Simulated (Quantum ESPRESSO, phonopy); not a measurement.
## TePb: gap against volume, fitted and tested on a withheld row

System: TePb, 1 Te and 1 Pb in the cell, space group Fm-3m. From the study “TePb (Fm-3m): phonons against volume”.

Method: DFT PBE, scalar-relativistic, plane waves, GBRV ultrasoft pseudopotentials (Quantum ESPRESSO 7.5). Settings shared by all rows: cutoff 40 Ry. Imaginary modes appear at V/V0 = 1.015, 1.03 and 1.05, so too few stable volumes remain for a free-energy fit. The supercell is 7.7 Å across at its narrowest and was not tested against a larger one: only its own wavevectors are exact, and acoustic branches between them, with the entropy at low temperature, can be off.

Results; the value marked ? is withheld:

| volume (Å³/atom) | gap (eV) |
| --- | --- |
| 34.277 | 0.741 |
| 34.807 | 0.773 |
| 35.337 | 0.803 |
| 35.867 | 0.831 |
| 36.397 | ? |
| 37.104 | 0.888 |

What gap should the row at volume = 36.397 Å³/atom hold? Fit a suitable law to the other rows.

**Law.** While the same band edges bound the gap, it moves smoothly with the deformation; a parabola in u = ln(V/35.867) holds the slope and its change. In symbols, E_g = c0 + c1 u + c2 u², with gap in eV.

**Fit.** Least squares on 5 rows gives c0 = 0.83088, c1 = 1.81302 and c2 = -3.76403.

| volume (Å³/atom) | u | computed | fit | computed − fit |
| --- | --- | --- | --- | --- |
| 34.277 | -0.045343 | 0.741 | 0.7409 | 0.0001 |
| 34.807 | -0.029999 | 0.773 | 0.7731 | -0.0001 |
| 35.337 | -0.014887 | 0.803 | 0.8031 | -0.0001 |
| 35.867 | 0 | 0.831 | 0.8309 | 0.0001 |
| 37.104 | 0.033907 | 0.888 | 0.8880 | 0.0000 |

The slope at u = 0 is 1.81 eV per unit of ln V, the volume deformation potential of the gap.

**Prediction.** At volume = 36.397 Å³/atom, u = 0.014669, so the law predicts 0.8567 eV. The computed value is 0.857 eV, within one unit of its last digit of the prediction. The row lies between fitted rows, so this is an interpolation. The miss is of the size of the rounding of the printed values.

Wall times in the study that this comes from, which may hold more runs than are used here (PBE, TePb, cutoff 40 Ry), on shared hosts:

| program | run | atoms | k-mesh | supercell | hardware | runs | wall time |
| --- | --- | --- | --- | --- | --- | --- | --- |
| Quantum ESPRESSO's pw.x | SCF | 2 | 6×6×6 | – | 8 MPI ranks of Arm Neoverse V2 | 1 | 2.3 s |
| Quantum ESPRESSO's pw.x | cell relaxation | 2 | 8×8×8 | – | 8 MPI ranks of Arm Neoverse V2 | 1 | 22 s |
| Quantum ESPRESSO's pw.x | SCF | 2 | 8×8×8 | – | 8 MPI ranks of Arm Neoverse V2 | 6 | 4.5 to 5.4 s each |
| Quantum ESPRESSO's ph.x | phonons by linear response | 2 | 8×8×8 | – | 8 MPI ranks of Arm Neoverse V2 | 6 | 73 to 75 s each |
| Quantum ESPRESSO's pw.x | SCF | 16 in the unit cell | 3×3×3 | 2×2×2 | 4 MPI ranks of Arm Neoverse V2 | 7 | 3.1 to 3.7 min each |

Each time is that of one step. Some steps read the files of earlier runs, which need not all be listed here.

[Hosts, paths, dates, database ids (printed as entryN), source tags and the programs' standing remarks are cut or masked in the printed files.]

[A step with changed settings may run another functional than the one named; its input shows which.]
